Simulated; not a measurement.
## 1,4-phenylene with amine ends, between Au (111) faces with pyramids

Where do the molecule's levels lie against the Fermi level, and what passes?

The experiment to be reproduced. STM break junctions of 1,4-benzenediamine between gold in solution at room temperature and 25 mV gave a most frequent conductance of 0.0064 ± 0.0004 G0 (Venkataraman et al., Nano Lett. (2006), arXiv:cond-mat/0603281).

Main program and level: unnamed code; DFT PBE, plane waves, PAW; relaxation of a junction, electrodes held but for their tips, in the first sound run; inputs show where later runs differ.

Most raw output is cut from this account.

**1. The starting structure**

The cell holds 78 atoms: 62 Au, 2 N, 6 C and 8 H. Its edges and angles: a = 8.825 Å, b = 8.825 Å, c = 29.061 Å, α = 90.0°, β = 90.0°, γ = 60.0°. Electrodes: Au (111) 3x3 face with a four-atom pyramid; the apex atoms were set 7.782 Å apart; the free molecule is Nc1ccc(N)cc1. Regions: lower lead, 31 atoms (31 Au); bridge, 16 atoms (2 N, 6 C and 8 H); upper lead, 31 atoms (31 Au). The structure is stacked along c, and the current runs across the ab planes.

**2. Relaxation of the scattering region**

The bridge and the electrodes' tips relax, while 54 atoms stay at the lead's spacing, so that the ends still repeat as a lead.

Contents of input.yaml:

```yaml
crystal:
  lattice:
    - [8.8246926292, 0.0, 0.0]
    - [4.4123463146, 7.6424079975, 0.0]
    - [0.0, 0.0, 29.0614331031]
  atoms:
    - { symbol: Au, position: [0.722222222, 0.722222222, 0.0] }
    - { symbol: Au, position: [0.722222222, 0.055555556, 0.0] }
    - { symbol: Au, position: [0.722222222, 0.388888889, 0.0] }
    - { symbol: Au, position: [0.055555556, 0.722222222, 0.0] }
    - { symbol: Au, position: [0.055555556, 0.055555556, 0.0] }
    - { symbol: Au, position: [0.055555556, 0.388888889, 0.0] }
    - { symbol: Au, position: [0.388888889, 0.722222222, 0.0] }
    - { symbol: Au, position: [0.388888889, 0.055555556, 0.0] }
    - { symbol: Au, position: [0.388888889, 0.388888889, 0.0] }
    - { symbol: Au, position: [0.833333333, 0.833333333, 0.082644827] }
    - { symbol: Au, position: [0.833333333, 0.166666667, 0.082644827] }
    - { symbol: Au, position: [0.833333333, 0.5, 0.082644827] }
    - { symbol: Au, position: [0.166666667, 0.833333333, 0.082644827] }
    - { symbol: Au, position: [0.166666667, 0.166666667, 0.082644827] }
    - { symbol: Au, position: [0.166666667, 0.5, 0.082644827] }
    - { symbol: Au, position: [0.5, 0.833333333, 0.082644827] }
    - { symbol: Au, position: [0.5, 0.166666667, 0.082644827] }
    - { symbol: Au, position: [0.5, 0.5, 0.082644827] }
    - { symbol: Au, position: [0.944444444, 0.944444444, 0.165289655] }
    - { symbol: Au, position: [0.944444444, 0.277777778, 0.165289655] }
    - { symbol: Au, position: [0.944444444, 0.611111111, 0.165289655] }
    - { symbol: Au, position: [0.277777778, 0.944444444, 0.165289655] }
    - { symbol: Au, position: [0.277777778, 0.277777778, 0.165289655] }
    - { symbol: Au, position: [0.277777778, 0.611111111, 0.165289655] }
    - { symbol: Au, position: [0.611111111, 0.944444444, 0.165289655] }
    - { symbol: Au, position: [0.611111111, 0.277777778, 0.165289655] }
    - { symbol: Au, position: [0.611111111, 0.611111111, 0.165289655] }
    - { symbol: Au, position: [0.388888889, 0.388888889, 0.247934482] }
    - { symbol: Au, position: [0.722222222, 0.388888889, 0.247934482] }
    - { symbol: Au, position: [0.388888889, 0.722222222, 0.247934482] }
    - { symbol: Au, position: [0.5, 0.5, 0.324794171] }
    - { symbol: "N", position: [0.602628075, 0.294681014, 0.378583829] }
    - { symbol: C, position: [0.55600678, 0.387952084, 0.420014722] }
    - { symbol: C, position: [0.662467299, 0.446760889, 0.439081182] }
    - { symbol: C, position: [0.609271724, 0.553184527, 0.478273878] }
    - { symbol: C, position: [0.443992944, 0.612048127, 0.497340443] }
    - { symbol: C, position: [0.337532371, 0.553239471, 0.478273938] }
    - { symbol: C, position: [0.390727975, 0.446815815, 0.439081245] }
    - { symbol: "N", position: [0.397371772, 0.705319067, 0.538771365] }
    - { symbol: H, position: [0.733783158, 0.223414225, 0.373359101] }
    - { symbol: H, position: [0.542698462, 0.223453186, 0.373359038] }
    - { symbol: H, position: [0.789105886, 0.408769068, 0.423949649] }
    - { symbol: H, position: [0.697951756, 0.591133084, 0.493405301] }
    - { symbol: H, position: [0.210893686, 0.591231424, 0.493405415] }
    - { symbol: H, position: [0.302047897, 0.40886743, 0.42394979] }
    - { symbol: H, position: [0.457301417, 0.776546833, 0.543996142] }
    - { symbol: H, position: [0.266216658, 0.776585777, 0.543996152] }
    - { symbol: Au, position: [0.5, 0.5, 0.592561001] }
    - { symbol: Au, position: [0.611111111, 0.611111111, 0.669420691] }
    - { symbol: Au, position: [0.277777778, 0.611111111, 0.669420691] }
    - { symbol: Au, position: [0.611111111, 0.277777778, 0.669420691] }
    - { symbol: Au, position: [0.388888889, 0.388888889, 0.752065518] }
    - { symbol: Au, position: [0.388888889, 0.722222222, 0.752065518] }
    - { symbol: Au, position: [0.388888889, 0.055555556, 0.752065518] }
    - { symbol: Au, position: [0.722222222, 0.388888889, 0.752065518] }
    - { symbol: Au, position: [0.722222222, 0.722222222, 0.752065518] }
    - { symbol: Au, position: [0.722222222, 0.055555556, 0.752065518] }
    - { symbol: Au, position: [0.055555556, 0.388888889, 0.752065518] }
    - { symbol: Au, position: [0.055555556, 0.722222222, 0.752065518] }
    - { symbol: Au, position: [0.055555556, 0.055555556, 0.752065518] }
    - { symbol: Au, position: [0.5, 0.5, 0.834710345] }
    - { symbol: Au, position: [0.5, 0.833333333, 0.834710345] }
    - { symbol: Au, position: [0.5, 0.166666667, 0.834710345] }
    - { symbol: Au, position: [0.833333333, 0.5, 0.834710345] }
    - { symbol: Au, position: [0.833333333, 0.833333333, 0.834710345] }
    - { symbol: Au, position: [0.833333333, 0.166666667, 0.834710345] }
    - { symbol: Au, position: [0.166666667, 0.5, 0.834710345] }
    - { symbol: Au, position: [0.166666667, 0.833333333, 0.834710345] }
    - { symbol: Au, position: [0.166666667, 0.166666667, 0.834710345] }
    - { symbol: Au, position: [0.611111111, 0.611111111, 0.917355173] }
    - { symbol: Au, position: [0.611111111, 0.944444444, 0.917355173] }
    - { symbol: Au, position: [0.611111111, 0.277777778, 0.917355173] }
    - { symbol: Au, position: [0.944444444, 0.611111111, 0.917355173] }
    - { symbol: Au, position: [0.944444444, 0.944444444, 0.917355173] }
    - { symbol: Au, position: [0.944444444, 0.277777778, 0.917355173] }
    - { symbol: Au, position: [0.277777778, 0.611111111, 0.917355173] }
    - { symbol: Au, position: [0.277777778, 0.944444444, 0.917355173] }
    - { symbol: Au, position: [0.277777778, 0.277777778, 0.917355173] }
kpoints:
  mp_grid: { grid: [2, 2, 1] }
scf:
  occupations: { method: fermi_dirac, width: 0.1 }
hamiltonian:
  xc: pbe
relax:
  constraints:
    - { sites: [0, 1, 2, 3, 4, 5, 6, 7, 8, 9, 10, 11, 12, 13, 14, 15, 16, 17, 18, 19, 20, 21, 22, 23, 24, 25, 26, 51, 52, 53, 54, 55, 56, 57, 58, 59, 60, 61, 62, 63, 64, 65, 66, 67, 68, 69, 70, 71, 72, 73, 74, 75, 76, 77] }
  f_tol: 0.05
  max_steps: 35
```

Launch:

```bash
> dft run input.yaml --threads 16 --pin off --max-ram 32768MiB --backend cpu --events-out ev --progress --plain --runs-dir out
```

Elapsed: 4.6 min, on 16 threads of Arm Neoverse N1, shared host; peak memory 19 GiB.

The steps of the relaxation:

```tsv
step	energy less that of the first step (eV)	largest force component (eV/Å)
1	0.0000	1.6336
2	-0.7918	0.3818
3	-0.9492	0.1909
4	-0.9677	0.0401
```

The run keeps the 2 symmetry operations that it works with, so distortions that break them were not tested.

The atoms that moved most (Å):

```tsv
atom	dx	dy	dz	length
Au31	0.000	0.039	-0.358	0.360
Au48	0.000	-0.039	0.358	0.360
Au28	-0.058	-0.014	-0.207	0.216
Au49	0.058	0.014	0.207	0.216
Au29	0.058	-0.014	-0.207	0.216
Au50	-0.058	0.014	0.207	0.216
Au30	0.000	0.021	-0.168	0.169
Au51	0.000	-0.021	0.168	0.169
```

Numbers from this step:

| Item | Value |
| --- | --- |
| energy at zero smearing | -817648.5605 eV |

The largest force component on a free atom ends at 0.040 eV/Å, under the limit of 0.05. The apex atoms end 8.50 Å apart, and their nearest bridge atoms lie at 2.35 Å (Au–N) and 2.35 Å (Au–N).

[end of part 1 of 3]

[Logs are printed without paths, hosts, clocks, repeated set-up lines and the standing remarks that a program may print on its own settings, such as how far it seeks lower states.]

[Hosts, paths, dates, database ids (printed as entryN), source tags and the programs' standing remarks are cut or masked in the printed files.]
